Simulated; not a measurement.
# Chemical-potential window of cubic CsSnI₃ against CsI, SnI₂ and the elements

Cubic CsSnI₃ can be grown hot from CsI and SnI₂. The grower controls the supply of tin and the iodine vapour, and these also set how readily tin vacancies form, the defects that make the material p-type. Over which range of chemical potentials is the compound stable against its two parent binaries and the elements, and how far do the other computed phases of the Cs–Sn–I system narrow that range?

| quantity | symbol | value | unit | origin |
| --- | --- | --- | --- | --- |
| formation energy of CsSnI₃ from the elements, per formula unit | $\Delta H$ | −5.203 | eV | computed [1] |
| the same for CsI | $\Delta H_A$ | −3.548 | eV | computed [1] |
| the same for SnI₂ | $\Delta H_B$ | −1.550 | eV | computed [1] |
| temperature | $T$ | 600 | K | chosen condition |
| potential of I at which the widths are compared (middle of the full window) | $\Delta\mu_{\rm I}^{\rm mid}$ | −0.4584 | eV | chosen condition |

[1] Computed: unnamed code, plane-wave PAW DFT, r2SCAN; relaxation of a reference phase for chemical potentials.

Constants: $k_B$ = 8.6173×10⁻⁵ eV/K.

The formation energies are computed with the r2SCAN functional. Starting structures of one or more of the runs came from the Crystallography Open Database and the Materials Project.

## A student's solution (contains an error)

Each $\Delta\mu$ is measured from the element. Equilibrium with the compound requires

$$\Delta\mu_{\rm Cs}+\Delta\mu_{\rm Sn}+3\Delta\mu_{\rm I}=\Delta H .$$

No element may precipitate, so every $\Delta\mu\le 0$. Iodine is poorest when both metals are at their upper limit, $\Delta\mu_{\rm Cs}=\Delta\mu_{\rm Sn}=0$:

$$\Delta\mu_{\rm I}^{\min}=\frac{-5.203\ \text{eV}}{3}=-1.734\ \text{eV}.$$

The window runs from there to $\Delta\mu_{\rm I}=0$. The binaries matter only for its width in the caesium direction.

## Tutor's comments: caesium iodide precipitates first

The equilibrium condition is right, but the last sentence is not: the binaries also limit the iodine range. Putting the end point back into the condition for CsI would have shown it. There $\Delta\mu_{\rm Cs}+\Delta\mu_{\rm I}=-1.734$ eV, while CsI stays away only if this sum is at or below $-3.548$ eV. The bound is broken by about 1.8 eV, so CsI would have formed long before caesium metal could.

## The strip between the two binaries

In equilibrium, the free energy of a solid per formula unit equals the sum of the chemical potentials of its atoms. A competing phase forms when the potentials of its atoms add up to more than its own free energy. Replacing free energies by total energies at 0 K, without zero-point or thermal terms, gives for the binaries

$$\Delta\mu_{\rm Cs}+\Delta\mu_{\rm I}\le\Delta H_A,\qquad \Delta\mu_{\rm Sn}+2\Delta\mu_{\rm I}\le\Delta H_B .$$

Eliminating $\Delta\mu_{\rm Sn}$ with the equilibrium condition leaves

$$\Delta H-\Delta H_B-\Delta\mu_{\rm I}\;\le\;\Delta\mu_{\rm Cs}\;\le\;\Delta H_A-\Delta\mu_{\rm I}.$$

The width of this strip is minus the reaction energy from the binaries:

$$\Delta H_r=-5.203+3.548+1.550=-0.105\ \text{eV},\qquad w=-\Delta H_r=0.105\ \text{eV}.$$

## The iodine-poor end

As iodine is withdrawn, SnI₂ is reduced to tin at

$$\Delta\mu_{\rm I}^{B}=\frac{-1.550\ \text{eV}}{2}=-0.7750\ \text{eV}.$$

Below this value $\Delta\mu_{\rm Sn}\le0$ replaces the SnI₂ bound, and the lower edge becomes $\Delta\mu_{\rm Cs}\ge\Delta H-3\Delta\mu_{\rm I}$. It meets the CsI edge at

$$\Delta\mu_{\rm I}^{\min}=\frac{\Delta H-\Delta H_A}{2}=\frac{-5.203+3.548}{2}=\frac{-1.655}{2}=-0.8275\ \text{eV}.$$

The caesium potential there is $\Delta\mu_{\rm Cs}=-3.548+0.8275\approx-2.72$ eV, far below that of the metal. The corner is a coexistence of CsSnI₃ with CsI and tin.

At $T=600$ K this potential corresponds to an iodine activity, per atom and relative to the element, of

$$a_{\rm I}=\exp\!\left(\frac{-0.8275}{8.6173\times10^{-5}\times600}\right)=1.12\times10^{-7}.$$

## The iodine-rich end and the polyiodides

With only the binaries and the elements, the strip would continue to $\Delta\mu_{\rm I}=0$. The other computed phases change this.

All other computed compounds of these elements (lowest structure of each composition) (computed: unnamed code, plane-wave PAW DFT, r2SCAN; relaxation of a reference phase for chemical potentials):

| phase | ΔH per formula unit (eV) | ΔH per atom (eV) |
| --- | --- | --- |
| CsI | −3.548 | −1.774 |
| CsI₃ | −3.832 | −0.9579 |
| CsI₄ | −3.872 | −0.7745 |
| SnI₂ | −1.550 | −0.5166 |

CsI₃ requires $\Delta\mu_{\rm Cs}+3\Delta\mu_{\rm I}\le-3.832$ eV. This becomes stricter than the CsI bound once $2\Delta\mu_{\rm I}$ exceeds the difference of the two formation energies, $-3.832+3.548\approx-0.28$ eV, that is, above about $-0.14$ eV in $\Delta\mu_{\rm I}$. From there the strip narrows by 2 eV per eV of iodine potential, so its 0.105 eV are used up after a further 0.05 eV. The window closes near $-0.09$ eV. CsI₄ would overtake CsI₃ only above $-0.040$ eV, where nothing is left to cut.

## Comparison with the full set of phases

The reference is a linear programme over all phases of the table and the elements. It keeps the equilibrium condition as an equality and every other phase as an inequality. It first minimises $\Delta\mu_{\rm I}$; then, with $\Delta\mu_{\rm I}$ fixed at $-0.4584$ eV, the middle of the full window, it finds the largest and smallest $\Delta\mu_{\rm Cs}$.

| quantity | model | reference value | unit | model less reference |
| --- | --- | --- | --- | --- |
| I-poor end | −0.8275 | −0.8278 (a) | eV | +3.0×10⁻⁴ |
| width in the potential of Cs at the middle | 0.105 | 0.106 (b) | eV | −0.0010 |

(a) Linear programme over all phases of the table and the elements; bounded by Sn, CsI.

(b) Linear programme over all phases of the table and the elements; bounded by CsI, SnI₂.

Both values agree within the rounding of the inputs. Since the programme uses the same energies, this confirms the choice of bounding phases and says nothing about the accuracy of the energies.

Among the computed phases, then, CsSnI₃ is stable from about $-0.83$ to $-0.09$ eV in $\Delta\mu_{\rm I}$. The polyiodide removes roughly a tenth of the range left by the binaries and elements, all of it at the iodine-rich end.

## How far the window can be trusted

The width contains no elemental energy, because the atoms of CsI and SnI₂ add up to those of CsSnI₃. Errors common to these iodides largely cancel in it. What remains still matters: an error of 0.02 eV per atom in CsSnI₃ alone, over five atoms, is as large as the whole strip.

One such error has a known sign. The ideal cubic structure is unstable at low temperature against tilting of its octahedra, and thermal motion stabilises it when hot. The five-atom cell cannot tilt, so its static energy lies too high, by roughly some hundredths of an eV per formula unit. Allowing for the tilts would widen the strip by that amount and move the poor end down by half of it.

Another error may act the other way. CsI was computed in the rock-salt structure, whereas the real salt crystallises in the caesium chloride structure. If that structure is also the lower one with this functional, the CsI bound tightens: the strip narrows by the energy difference per formula unit, and the poor end moves up by half of it.

The poor end also depends on the energy of elemental iodine, and an error there shifts it one for one. A doubt of 0.1 eV per atom changes the activity at 600 K by a factor of about seven. The neglected thermal terms are of similar weight, since iodine is a vapour at that temperature. The activity is therefore an order of magnitude at best.

The iodine-rich end is the least secure. The table contains neither SnI₄ nor Cs₂SnI₆, both well-known compounds of tetravalent tin. Subtracting the equilibrium condition of CsSnI₃ from the bound of Cs₂SnI₆ gives

$$\Delta\mu_{\rm Cs}+3\Delta\mu_{\rm I}\le\Delta H({\rm Cs_2SnI_6})-\Delta H ,$$

which has the same left side as the CsI₃ bound. It is the stricter of the two whenever Cs₂SnI₆ is stable against decomposition into CsSnI₃ and CsI₃, as its existence as a robust compound suggests. The value of $-0.09$ eV is then too high.

## The next calculation

Cs₂SnI₆ and SnI₄ should be computed next with the same functional. Adding them can only narrow the window; Cs₂SnI₆ is expected to move the iodine-rich end to more negative $\Delta\mu_{\rm I}$. The poor end would stay in place as long as CsSnI₃ does not disproportionate into Cs₂SnI₆ and tin.

Measured cost of this study's runs, whether or not they are used above (cell relaxation, r2SCAN, cutoff 500 eV), on shared hosts:

| formula | atoms | k-mesh | hardware | wall time |
| --- | --- | --- | --- | --- |
| CsI4 | 20 | 3×3×3 | 4 threads of Arm Neoverse N1 | 6.7 min |
| CsSnI3 | 5 | 4×4×4 | 1 thread of Intel Xeon 6975P-C (Granite Rapids) | 26 s |
| CsI | 2 | 6×6×6 | 1 thread of Arm Neoverse V1 | 18 s |
| SnI2 | 9 | 6×4×3 | 1 thread of Arm Neoverse V1 | 5.8 min |
| CsI3 | 16 | 3×4×3 | 4 threads of Intel Xeon Platinum 8259CL at 2.50GHz (Skylake/Cascade Lake) | 2.2 min |
| Cs | 1 | 9×9×9 | 1 thread of Arm Neoverse V2 | 39 s |
| Sn | 2 | 10×10×10 | 1 thread of Arm Neoverse V2 | 54 s |
| I | 4 | 7×7×3 | 1 thread of Arm Neoverse V2 | 4.5 min |
